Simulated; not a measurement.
## Cl_O (−1) in a 54-atom cell of SrO (Fm-3m)

Aim: the structure, spin and electronic states of Cl_O in SrO (Fm-3m) with charge −1. The model is a cell of 54 host atoms with 1 O taken out and 1 Cl put in.

Method: plane-wave PAW DFT, r2SCAN; relaxation and single points of a defect supercell at fixed charge in a uniform background.

### 1. The structure

The cell holds 54 atoms: 27 Sr, 26 O and 1 Cl. Its edges and angles: a = 10.947 Å, b = 10.947 Å, c = 10.947 Å, α = 60.0°, β = 60.0°, γ = 60.0°. It derives from SrO (space group Fm-3m). Nearest the centre at fractional (0.667, 0.667, 0.333): Cl52 at 0.00 Å, Sr27 at 2.58 Å, Sr33 at 2.58 Å, Sr31 at 2.58 Å, Sr43 at 2.58 Å, Sr45 at 2.58 Å, Sr49 at 2.58 Å, O46 at 3.65 Å. The cell carries charge −1.

The host's dielectric constants go in as inputs: 3.86 for the electrons alone, 21.43 with the ions, computed on the host (DFPT, PBEsol, on the r2SCAN cell), and a cell off the functional's own equilibrium shifts the ionic part.

The cell's shortest repeat is 10.9 Å.

### 2. Geometry, r2SCAN

Each atom starts 0.05 Å or so off its site in a random direction: a symmetric start keeps its symmetry, and would miss off-centre moves and Jahn–Teller distortions. Forces are taken at one point at (¼, ¼, ¼). The cell holds 1 electron more than the neutral one, with a uniform background that keeps it neutral on the whole.

File qm1.relax/input.yaml:

```yaml
crystal:
  lattice:
    - [0.0, 7.74040792, 7.74040792]
    - [7.74040792, 0.0, 7.74040792]
    - [7.74040792, 7.74040792, 0.0]
  atoms:
    - { symbol: Sr, position: [0.16666667, 0.16666667, 0.16666667] }
    - { symbol: O, position: [0.0, 0.0, 0.0] }
    - { symbol: Sr, position: [0.16666667, 0.16666667, 0.5] }
    - { symbol: O, position: [0.0, 0.0, 0.33333333] }
    - { symbol: Sr, position: [0.16666667, 0.16666667, 0.83333333] }
    - { symbol: O, position: [0.0, 0.0, 0.66666667] }
    - { symbol: Sr, position: [0.16666667, 0.5, 0.16666667] }
    - { symbol: O, position: [0.0, 0.33333333, 0.0] }
    - { symbol: Sr, position: [0.16666667, 0.5, 0.5] }
    - { symbol: O, position: [0.0, 0.33333333, 0.33333333] }
    - { symbol: Sr, position: [0.16666667, 0.5, 0.83333333] }
    - { symbol: O, position: [0.0, 0.33333333, 0.66666667] }
    - { symbol: Sr, position: [0.16666667, 0.83333333, 0.16666667] }
    - { symbol: O, position: [0.0, 0.66666667, 0.0] }
    - { symbol: Sr, position: [0.16666667, 0.83333333, 0.5] }
    - { symbol: O, position: [0.0, 0.66666667, 0.33333333] }
    - { symbol: Sr, position: [0.16666667, 0.83333333, 0.83333333] }
    - { symbol: O, position: [0.0, 0.66666667, 0.66666667] }
    - { symbol: Sr, position: [0.5, 0.16666667, 0.16666667] }
    - { symbol: O, position: [0.33333333, 0.0, 0.0] }
    - { symbol: Sr, position: [0.5, 0.16666667, 0.5] }
    - { symbol: O, position: [0.33333333, 0.0, 0.33333333] }
    - { symbol: Sr, position: [0.5, 0.16666667, 0.83333333] }
    - { symbol: O, position: [0.33333333, 0.0, 0.66666667] }
    - { symbol: Sr, position: [0.5, 0.5, 0.16666667] }
    - { symbol: O, position: [0.33333333, 0.33333333, 0.0] }
    - { symbol: Sr, position: [0.5, 0.5, 0.5] }
    - { symbol: O, position: [0.33333333, 0.33333333, 0.33333333] }
    - { symbol: Sr, position: [0.5, 0.5, 0.83333333] }
    - { symbol: O, position: [0.33333333, 0.33333333, 0.66666667] }
    - { symbol: Sr, position: [0.5, 0.83333333, 0.16666667] }
    - { symbol: O, position: [0.33333333, 0.66666667, 0.0] }
    - { symbol: Sr, position: [0.5, 0.83333333, 0.5] }
    - { symbol: O, position: [0.33333333, 0.66666667, 0.33333333] }
    - { symbol: Sr, position: [0.5, 0.83333333, 0.83333333] }
    - { symbol: O, position: [0.33333333, 0.66666667, 0.66666667] }
    - { symbol: Sr, position: [0.83333333, 0.16666667, 0.16666667] }
    - { symbol: O, position: [0.66666667, 0.0, 0.0] }
    - { symbol: Sr, position: [0.83333333, 0.16666667, 0.5] }
    - { symbol: O, position: [0.66666667, 0.0, 0.33333333] }
    - { symbol: Sr, position: [0.83333333, 0.16666667, 0.83333333] }
    - { symbol: O, position: [0.66666667, 0.0, 0.66666667] }
    - { symbol: Sr, position: [0.83333333, 0.5, 0.16666667] }
    - { symbol: O, position: [0.66666667, 0.33333333, 0.0] }
    - { symbol: Sr, position: [0.83333333, 0.5, 0.5] }
    - { symbol: O, position: [0.66666667, 0.33333333, 0.33333333] }
    - { symbol: Sr, position: [0.83333333, 0.5, 0.83333333] }
    - { symbol: O, position: [0.66666667, 0.33333333, 0.66666667] }
    - { symbol: Sr, position: [0.83333333, 0.83333333, 0.16666667] }
    - { symbol: O, position: [0.66666667, 0.66666667, 0.0] }
    - { symbol: Sr, position: [0.83333333, 0.83333333, 0.5] }
    - { symbol: Cl, position: [0.66666667, 0.66666667, 0.33333333] }
    - { symbol: Sr, position: [0.83333333, 0.83333333, 0.83333333] }
    - { symbol: O, position: [0.66666667, 0.66666667, 0.66666667] }
  host:
    repeats: [3, 3, 3]
    atoms:
      - { symbol: Sr, position: [0.5, 0.5, 0.5] }
      - { symbol: O, position: [0.0, 0.0, 0.0] }
total_charge: -1
basis:
  ecutwfc: 500
  xc_grid: 2
hamiltonian:
  xc: r2scan
  pseudopotentials: { kind: paw, paw: { folder: soft_1 } }
kpoints:
  mp_grid: { grid: [1, 1, 1], shift: [0.25, 0.25, 0.25] }
scf:
  occupations: { method: fixed }
  max_iter: 60
output:
  forces: true
  charged_corrections:
    epsilon: 3.86
    static_epsilon: 21.43
    defect_position: [0.666667, 0.666667, 0.333333]
relax:
  f_tol: 0.02
  max_steps: 80
  random_displacement: { amplitude: 0.05, seed: 6343 }
checkpoint:
  write: "../qm1.relax.run"
  compress: false
  write_wavefunctions: true
  write_every: 100000
```

The run is started by

```bash
$ dft run input.yaml --threads 4 --pin off --max-ram 15073MiB --backend cpu --events-out ev --progress --plain --runs-dir out
```

Numbers of over 12 decimals in the logs are rounded to 6 here.

What it wrote:

```text
[... repeated set-up lines and file paths are left out, and long positions are rounded to six places ...]
Engine: dft, aarch64-unknown-linux-gnu
Pseudopotentials: kind: paw
Pseudopotential: Sr, paw, valence charge 10, recommended cutoff 500 eV (meta_gga), soft_1/Sr.paw
Pseudopotential: O, paw, valence charge 6, recommended cutoff 500 eV (meta_gga), soft_1/O.paw
Pseudopotential: Cl, paw, valence charge 7, recommended cutoff 500 eV (meta_gga), soft_1/Cl.paw
Functional definition: r2SCAN
  parameter k0 = 0.174
  parameter k1 = 0.065
  parameter a1 = 4.9479
  exchange = r2scan_x(k0 = k0, k1 = k1, a1 = a1)
  correlation = r2scan_c
Crystal: 54 atoms, lattice volume = 927.516 Å³
Basis set: ecut = 500 eV, 23505 PW (Γ), exchange–correlation on 160×160×160 points (8 copies of the dense FFT grid, shifted against one another)
Bands: 271, of which v1, the nominal top of the filled ones, is band 217 counted from 1 (216 counted from 0)
Symmetry: 1 space group operations
k-points: 1
Non-local potential: Sr, projectors of the file, l = 0: 3, l = 1: 2, l = 2: 2
Non-local potential: O, projectors of the file, l = 0: 2, l = 1: 2, l = 2: 1
Non-local potential: Cl, projectors of the file, l = 0: 2, l = 1: 2, l = 2: 1
PAW form: soft (Blöchl's): semilocal exchange-correlation on the pseudo side does not see the compensation charge
PAW frozen core: Sr, regenerated for the run's functional (the file was generated under x = pbe(κ = 0.804, μ = 0.219515), c = pbe(β = 0.066725))
PAW frozen core: O, regenerated for the run's functional (the file was generated under x = pbe(κ = 0.804, μ = 0.219515), c = pbe(β = 0.066725))
PAW frozen core: Cl, regenerated for the run's functional (the file was generated under x = pbe(κ = 0.804, μ = 0.219515), c = pbe(β = 0.066725))
PAW one-centre angular grid: Sr, 302 points (default); XC on 160 Gauss nodes
PAW one-centre angular grid: O, 302 points (default); XC on 160 Gauss nodes
PAW one-centre angular grid: Cl, 302 points (default); XC on 160 Gauss nodes
Initial density: superposition of atomic densities (chi_scale 0.1, normalization cell, long waves kept (reshape's long-wave potential 0.05 eV rms))
Initial wavefunctions: pseudopotential atomic-orbital guess
Functional: x = r2scan, c = r2scan; τ floored in thin density (d = 2e-4 eV/Å³)
SCF iter   1: F=—  HF=-111932.476436 eV  |F-HF|=—  |Δ(HF+E_count)|=         —  Δρ=7.80e-2  dr2=4.52e1  dr2_τ=1.96e0  ethr=3.10e-3  ⟨swp⟩=14.0  Hψ=1566  notcnv=0  defer=54
preconditioner: auto → Resta (q_TF=auto, 2.404 Å⁻¹)  ε∞=3.2  [insulator: Δε(μ)=0.025 eV  Ē_g=16.073 eV  n_scr=228 (ndim 8)  ℏωp=23.8 eV  f_vac=0.000  ε∞_Penn≈3.2]
SCF iter   2: F=—  HF=-111930.400673 eV  |F-HF|=—  |Δ(HF+E_count)|=    2.08e0  Δρ=3.03e-2  dr2=1.08e1  dr2_τ=1.57e0  ethr=3.10e-3  ⟨swp⟩=5.0  Hψ=547  notcnv=0  defer=52
SCF iter   3: F=—  HF=-111929.874650 eV  |F-HF|=—  |Δ(HF+E_count)|=   5.26e-1  Δρ=1.54e-2  dr2=2.51e0  dr2_τ=1.12e-1  ethr=2.49e-3  ⟨swp⟩=3.0  Hψ=361  notcnv=0  defer=52
SCF iter   4: F=—  HF=-111930.651806 eV  |F-HF|=—  |Δ(HF+E_count)|=   7.77e-1  Δρ=3.83e-3  dr2=1.60e-1  dr2_τ=1.42e-2  ethr=5.78e-4  ⟨swp⟩=5.0  Hψ=381  notcnv=0  defer=52
SCF iter   5: F=—  HF=-111930.689749 eV  |F-HF|=—  |Δ(HF+E_count)|=   3.79e-2  Δρ=3.37e-3  dr2=2.02e-1  dr2_τ=5.76e-3  ethr=3.69e-5  ⟨swp⟩=7.0  Hψ=422  notcnv=0  defer=52
SCF iter   6: F=—  HF=-111930.678741 eV  |F-HF|=—  |Δ(HF+E_count)|=   1.10e-2  Δρ=7.01e-4  dr2=6.58e-3  dr2_τ=3.57e-4  ethr=3.69e-5  ⟨swp⟩=4.0  Hψ=310  notcnv=0  defer=52
SCF iter   7: F=—  HF=-111930.681221 eV  |F-HF|=—  |Δ(HF+E_count)|=   2.48e-3  Δρ=6.19e-4  dr2=5.51e-3  dr2_τ=2.26e-4  ethr=1.52e-6  ⟨swp⟩=5.0  Hψ=470  notcnv=0  defer=52
SCF iter   8: F=—  HF=-111930.680956 eV  |F-HF|=—  |Δ(HF+E_count)|=   2.65e-4  Δρ=2.34e-4  dr2=6.37e-4  dr2_τ=2.27e-5  ethr=1.27e-6  ⟨swp⟩=2.0  Hψ=222  notcnv=0  defer=52
SCF iter   9: F=—  HF=-111930.680952 eV  |F-HF|=—  |Δ(HF+E_count)|=   3.77e-6  Δρ=8.06e-5  dr2=8.95e-5  dr2_τ=5.75e-6  ethr=1.47e-7  ⟨swp⟩=2.0  Hψ=303  notcnv=0  defer=52
SCF iter  10: F=—  HF=-111930.680959 eV  |F-HF|=—  |Δ(HF+E_count)|=   6.85e-6  Δρ=3.51e-5  dr2=1.87e-5  dr2_τ=6.50e-7  ethr=2.06e-8  ⟨swp⟩=5.0  Hψ=306  notcnv=0  defer=52
SCF iter  11: F=-111930.680959 eV  HF=-111930.680961 eV  |F-HF|=2.16e-6  |Δ(HF+E_count)|=   1.53e-6  Δρ=2.00e-5  dr2=6.35e-6  dr2_τ=1.27e-7  ethr=2.30e-9  ⟨swp⟩=8.0  Hψ=903  notcnv=0
SCF 1 converged in 11 iterations: F = -111930.680959 eV  dr2 = 6.35e-6
  greatest PAW one-centre occupation: 0.989 electrons in one spin orbital (limit 2), on the Sr atom at site 12 (counted from 0), in its partial waves of l = 0
relax step   1: F+E_penalty+E_count = -111930.68095855 eV  Δ(F+E_penalty+E_count) = +0.000e0 eV  max|allowed force component| = 3.323e0 eV/Å  Δτ_max = 0.0000 Å  (11 SCF iters, dr2 threshold 1.00e-5 eV, accepted)
[... the SCF cycles and remarks between the steps are left out from here to the last step ...]
relax step   2: F+E_penalty+E_count = -111932.56566347 eV  Δ(F+E_penalty+E_count) = -1.885e0 eV  max|allowed force component| = 5.811e-1 eV/Å  Δτ_max = 0.1949 Å  (7 SCF iters, dr2 threshold 1.00e-4 eV, accepted)
relax step   3: F+E_penalty+E_count = -111932.71526495 eV  Δ(F+E_penalty+E_count) = -1.496e-1 eV  max|allowed force component| = 1.854e-1 eV/Å  Δτ_max = 0.0843 Å  (6 SCF iters, dr2 threshold 2.11e-5 eV, accepted)
relax step   4: F+E_penalty+E_count = -111932.74274364 eV  Δ(F+E_penalty+E_count) = -2.748e-2 eV  max|allowed force component| = 1.334e-1 eV/Å  Δτ_max = 0.0447 Å  (7 SCF iters, dr2 threshold 2.15e-6 eV, accepted)
relax step   5: F+E_penalty+E_count = -111932.75569860 eV  Δ(F+E_penalty+E_count) = -1.295e-2 eV  max|allowed force component| = 2.228e-2 eV/Å  Δτ_max = 0.0139 Å  (5 SCF iters, dr2 threshold 1.81e-6 eV, accepted)
relax step   6: F+E_penalty+E_count = -111932.75651086 eV  Δ(F+E_penalty+E_count) = -8.123e-4 eV  max|allowed force component| = 1.517e-2 eV/Å  Δτ_max = 0.0030 Å  (6 SCF iters, accepted)
SCF iter   1: F=—  HF=-111932.754115 eV  |F-HF|=—  |Δ(HF+E_count)|=         —  Δρ=5.98e-4  dr2=5.09e-3  dr2_τ=1.37e-2  ethr=1.06e-5  ⟨swp⟩=6.0  Hψ=461  notcnv=0  defer=52
SCF iter   2: F=—  HF=-111932.755397 eV  |F-HF|=—  |Δ(HF+E_count)|=   1.28e-3  Δρ=2.80e-4  dr2=1.03e-3  dr2_τ=4.93e-5  ethr=1.17e-6  ⟨swp⟩=2.0  Hψ=438  notcnv=0  defer=52
SCF iter   3: F=—  HF=-111932.755444 eV  |F-HF|=—  |Δ(HF+E_count)|=   4.79e-5  Δρ=1.65e-4  dr2=2.45e-4  dr2_τ=3.33e-5  ethr=2.38e-7  ⟨swp⟩=2.0  Hψ=403  notcnv=0  defer=51
SCF iter   4: F=—  HF=-111932.755403 eV  |F-HF|=—  |Δ(HF+E_count)|=   4.14e-5  Δρ=3.77e-5  dr2=1.33e-5  dr2_τ=1.17e-6  ethr=5.64e-8  ⟨swp⟩=2.0  Hψ=403  notcnv=0  defer=51
SCF iter   5: F=—  HF=-111932.757166 eV  |F-HF|=—  |Δ(HF+E_count)|=   1.76e-3  Δρ=9.60e-6  dr2=1.10e-6  dr2_τ=1.59e-7  ethr=3.05e-9  ⟨swp⟩=2.0  Hψ=416  notcnv=0  defer=45
SCF iter   6: F=—  HF=-111932.757166 eV  |F-HF|=—  |Δ(HF+E_count)|=   2.05e-7  Δρ=4.53e-6  dr2=1.28e-7  dr2_τ=1.63e-8  ethr=2.54e-10  ⟨swp⟩=4.0  Hψ=444  notcnv=0  defer=45
SCF iter   7: F=-111932.757166 eV  HF=-111932.757166 eV  |F-HF|=5.07e-8  |Δ(HF+E_count)|=   3.12e-8  Δρ=3.14e-6  dr2=7.19e-8  dr2_τ=8.51e-9  ethr=2.30e-11  ⟨swp⟩=5.0  Hψ=945  notcnv=0
SCF 7 converged in 7 iterations: F = -111932.757166 eV  dr2 = 7.19e-8
relax step   7: F+E_penalty+E_count = -111932.75716586 eV  Δ(F+E_penalty+E_count) = -6.550e-4 eV  max|allowed force component| = 1.058e-2 eV/Å  Δτ_max = 0.0054 Å  (7 SCF iters, accepted)
NSCF: frozen V_eff on 1 k-points
the band table was solved once a step of the walk had ended and its energy, with any forces and stress, was formed, with the checks that follow a solve (1447 applications of the Hamiltonian). They found nothing against the state; [...]
iter 1 solved again at ethr=1.66e-11 eV; its pass at ethr=3.10e-3 eV (dr2=7.19e-8 eV) is discarded
SCF iter   1: F=—  HF=-111932.757166 eV  |F-HF|=—  |Δ(HF+E_count)|=         —  Δρ=3.14e-6  dr2=7.18e-8  dr2_τ=8.50e-9  ethr=1.66e-11  ⟨swp⟩=1.0  Hψ=753  notcnv=0
SCF iter   2: F=-111932.757166 eV  HF=-111932.757166 eV  |F-HF|=2.15e-9  |Δ(HF+E_count)|=   9.72e-9  Δρ=1.05e-6  dr2=7.24e-9  dr2_τ=2.75e-9  ethr=1.65e-11  ⟨swp⟩=4.0  Hψ=760  notcnv=0
SCF 8 converged in 2 iterations: F = -111932.757166 eV  dr2 = 7.24e-9
NSCF: frozen V_eff on 1 k-points
the band table was solved once a step of the walk had ended and its energy, with any forces and stress, was formed, with the checks that follow a solve (976 applications of the Hamiltonian). They found nothing against the state; [...]
SCF converged after 2 iterations
Free energy (F): -111932.757166 eV
Harris-Foulkes:  -111932.757166 eV  (|F-HF|=2.15e-9)
Internal energy: -111932.757166 eV  (E = F + TS)
E sigma→0 (E₀):  -111932.757166 eV
Fermi energy:    11.771727 eV
--- Per-component energies (eV) ---
  E_band       = -1859.267791
  E_kinetic    = 10969.445767
  E_local      = -23753.101384  (includes V_loc(G=0)·N_el)
  E_nonlocal   = 7652.233365
  E_hartree    = 6335.888454
  E_xc         = -6474.430516
  E_vxc        = -7490.270636  (∫ρ·V_xc dr)
  E_paw        = -78163.854783  (= ΣΔE_a)
  E_vpaw       = -2335.813096  (= ΣTr[D̂ρ^β])
  E_aug_tail   = 0.007264  (compensation charges beyond the density's cutoff)
  E_vtau       = 426.454761  (kinetic-family band-sum trace: ∫τ·v_τ [+ j·A + Jᵃ·Aᵃ] dr)
  E_ewald      = -28494.035478
  E_core_change = -4.909853  (= ΣΔE_core)
  E_smearing   = -0.000000  (= −TS)
  E_closure    = -0.000000  (closes the sum)
  E_deformation_potential = -18.712025  (in the stress; not in F)
  Σ components = -111932.757166   (vs F -111932.757166, Δ=0.00e0)
--- Forces (eV/Å), atoms counted from 1 ---
  atom   1  Sr    -0.00786133     0.00538542    -0.00060160
  atom   2  O      0.00032994     0.00181275    -0.00288300
  [... 24 atoms left out ...]
  atom  27  Sr    -0.00430144    -0.00171009     0.00168295
  [... 3 atoms left out ...]
  atom  31  Sr     0.00252281     0.00354382    -0.00708157
  [... 1 atom left out ...]
  atom  33  Sr     0.00460814     0.00050578     0.00208995
  [... 2 atoms left out ...]
  atom  36  O      0.00125361     0.00262704    -0.00388283
  [... 6 atoms left out ...]
  atom  43  Sr    -0.00321638    -0.00761482     0.00329461
  [... 1 atom left out ...]
  atom  45  Sr     0.00844735    -0.00650592     0.00256686
  [... 2 atoms left out ...]
  atom  48  O     -0.00447291     0.00279975     0.00028450
  atom  49  Sr    -0.00415359     0.00484656     0.00377434
  [... 2 atoms left out ...]
  atom  52  Cl    -0.00094485    -0.00093496     0.00219506
  [... 1 atom left out ...]
  atom  54  O     -0.00009108     0.00085153    -0.00516427
  max |Σ_I F_I| component: 1.91e-3 eV/Å
--- Charged-cell corrections in eV (Makov–Payne, q = -1.000 e, ε = 21.430) ---
  F (periodic)     = -111932.757166  (uncorrected; the corrections below are reported, never added to it)
  E_corr1          = +0.099502  (monopole, q²α_M/2εL)
  F Makov-Payne    = -111932.657664  (F + E_corr1; no measured alignment; for a localised charge, not one spread in a band: unchecked)
  no potential alignment in this run, which stands beside a crystal: run the host's input off dft write-host-input, and read the two finished runs by dft place-levels (neither reads a slab, a wire or a sheet, whose cell leaves a vacuum)
--- Band table (eV) ---
  k-point 0: bands = ["-25.7508", "-25.7187", "-25.7110", "-25.7060", [... 263 left out ...] "15.6303", "15.6381", "15.7293", "15.9988"]
--- Relaxed structure (7 steps of the walk, 7 accepted, 0 SCFs on fresh bases) ---
  F+E_penalty+E_count = -111932.75716586 eV   max|allowed force component| = 1.058e-2 eV/Å
  atoms:
    - { symbol: Sr, position: [0.166014, 0.167395, 0.167253] }
    - { symbol: O, position: [0.004634, 0.001166, -0.003468] }
    [... 24 atoms left out ...]
    - { symbol: Sr, position: [0.486434, 0.487781, 0.513132] }
    [... 3 atoms left out ...]
    - { symbol: Sr, position: [0.488594, 0.847484, 0.151323] }
    [... 1 atom left out ...]
    - { symbol: Sr, position: [0.486979, 0.845677, 0.513540] }
    [... 2 atoms left out ...]
    - { symbol: O, position: [0.334725, 0.666812, 0.665222] }
    [... 6 atoms left out ...]
    - { symbol: Sr, position: [0.847854, 0.485544, 0.153968] }
    [... 1 atom left out ...]
    - { symbol: Sr, position: [0.848630, 0.485983, 0.511546] }
    [... 2 atoms left out ...]
    - { symbol: O, position: [0.667220, 0.333428, 0.666144] }
    - { symbol: Sr, position: [0.846039, 0.847952, 0.152171] }
    [... 2 atoms left out ...]
    - { symbol: Cl, position: [0.667357, 0.666695, 0.332707] }
    [... 1 atom left out ...]
    - { symbol: O, position: [0.668989, 0.666630, 0.664683] }
```

It took 3 min on 4 threads of Arm Neoverse V1, shared host; peak memory 2.2 GiB; 11 min of CPU time.

Step by step:

| step | energy less that of the first step (eV) | largest force component (eV/Å) |
| --- | --- | --- |
| 1 | 0.0000 | 3.3229 |
| 2 | -1.8847 | 0.5811 |
| 3 | -2.0343 | 0.1854 |
| 4 | -2.0618 | 0.1334 |
| 5 | -2.0747 | 0.0223 |
| 6 | -2.0756 | 0.0152 |
| 7 | -2.0762 | 0.0106 |

The atoms that moved most (Å, from the sites as typed, ahead of the random displacement, the mean shift of all atoms taken out):

| atom | dx | dy | dz | length |
| --- | --- | --- | --- | --- |
| Sr45 | -0.014 | 0.208 | 0.003 | 0.208 |
| Sr31 | -0.004 | -0.207 | 0.015 | 0.208 |
| Sr27 | 0.012 | -0.004 | -0.206 | 0.206 |
| Sr43 | -0.205 | 0.014 | -0.006 | 0.206 |
| Sr33 | 0.205 | 0.004 | -0.012 | 0.206 |
| Sr49 | 0.006 | -0.014 | 0.205 | 0.206 |
| O20 | 0.013 | -0.039 | -0.009 | 0.043 |
| O12 | 0.009 | 0.039 | -0.013 | 0.042 |

The largest force component ends at 0.0106 eV/Å, within the tolerance of 0.02 eV/Å. The energy fell by 2.08 eV, counted from the randomly displaced start.

Neighbours of Cl52 at the end:

| atom | distance (Å) |
| --- | --- |
| Sr33 | 2.785 |
| Sr27 | 2.785 |
| Sr43 | 2.786 |
| Sr49 | 2.786 |
| Sr45 | 2.787 |
| Sr31 | 2.788 |
| O36 | 3.641 |
| O34 | 3.641 |
| O54 | 3.643 |
| O16 | 3.643 |
| O50 | 3.643 |
| O10 | 3.644 |
| O46 | 3.644 |
| O40 | 3.645 |
| O38 | 3.645 |
| O48 | 3.649 |

(Continued in part 2 of 2.)

[Logs are printed without paths, hosts, clocks, repeated set-up lines and the standing remarks that a program may print on its own settings, such as how far it seeks lower states.]

[Hosts, paths, dates, database ids (printed as entryN), source tags and the programs' standing remarks are cut or masked in the printed files.]

[A defect's name tells the site on which it was built; relaxed atoms can leave that site.]

[For some hosts the program warned that the k-mesh of the response run may be too coarse for force constants and the static dielectric constant; such warnings are not shown here.]
